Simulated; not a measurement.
System: CaFe2As2, space group Fmmm.

It takes space group Fmmm (No. 69, orthorhombic). The conventional cell has a = 5.488 Å, b = 5.495 Å, c = 11.802 Å, α = 90.00°, β = 90.00°, γ = 90.00°. Nearest to Ca lie 8 As at 3.11 Å. Nearest to Fe lie 4 As at 2.45 Å. Nearest to As lie 4 Fe at 2.45 Å and 1 As at 2.92 Å and 4 Ca at 3.11 Å. Farther neighbours are not listed.

```xyz
10
Lattice="0.0000 2.7476 5.9012 5.4880 0.0000 11.8024 5.4880 2.7476 5.9012" Properties=species:S:1:pos:R:3 pbc="T T T"
Ca    2.7440    2.7476    5.9012
Ca    5.4880    2.7476   11.8024
Fe    1.3720    1.3738    2.9506
Fe    4.1160    1.3738    8.8518
Fe    4.1160    4.1214    8.8518
Fe    6.8600    4.1214   14.7530
As    2.7440    2.7476   10.3417
As    5.4880    2.7476   16.2429
As    8.2320    2.7476   13.2631
As    5.4880    2.7476    7.3619
```

Method: PBE; plane-wave spin-polarised DFT, collinear, PAW, self-consistent single point; PAW set soft_1. Run with cutoff 420 eV, 8×4×8 k-mesh, Fermi-Dirac occupations, smearing width 0.05 eV, search for lower states off, initial order antiferro q=(0,1/2,1/2) +-+-, supercell matrix ([1, 0, 0], [0, 2, 0], [0, 1, 1]), start orbitals atoms, PAW set soft 1, starting moments 0 0 2.8 -2.8 2.8 -2.8 0 0 0 0 μB. Functional: PBE. The cell is a computed entry of a database, at its computed volume; whether it is the phase that this substance takes at low temperature was not checked, so the results belong to this structure alone. The program's own search for lower states was off in the run that this rests on.

Q: Predict the site moment.

Opposed moments of equal size cancel, so the cell has no net moment. Symmetry leaves 3 kinds of site among the 10 atoms, and equivalent atoms carry values of equal size. Of the site moment by atom, the largest in size is 2.22 μB, on Fe3.

Site moment by atom:

```tsv
atom	site moment (μB)
Ca1	0.00
Ca2	0.00
Fe3	2.22
Fe4	-2.22
Fe5	2.22
Fe6	-2.22
As7	0.00
As8	0.00
As9	0.00
As10	0.00
```

The run (SCF, PBE, spin-polarised, CaFe2As2, 10 atoms, k-mesh 8×4×8, cutoff 420 eV) took 33 s on 4 threads of Arm Neoverse V1, shared host.

[Logs and program files are shortened in this print: banners, set-up blocks, solver, clock and traceback lines can be left out without a mark of their own.]

[Logs are printed without paths, hosts, clocks, repeated set-up lines and the standing remarks that a program may print on its own settings, such as how far it seeks lower states.]

[Hosts, paths, dates, database ids (printed as entryN), source tags and the programs' standing remarks are cut or masked in the printed files.]

[Where a cell is said to come from a database of computed structures, the database is the Materials Project.]
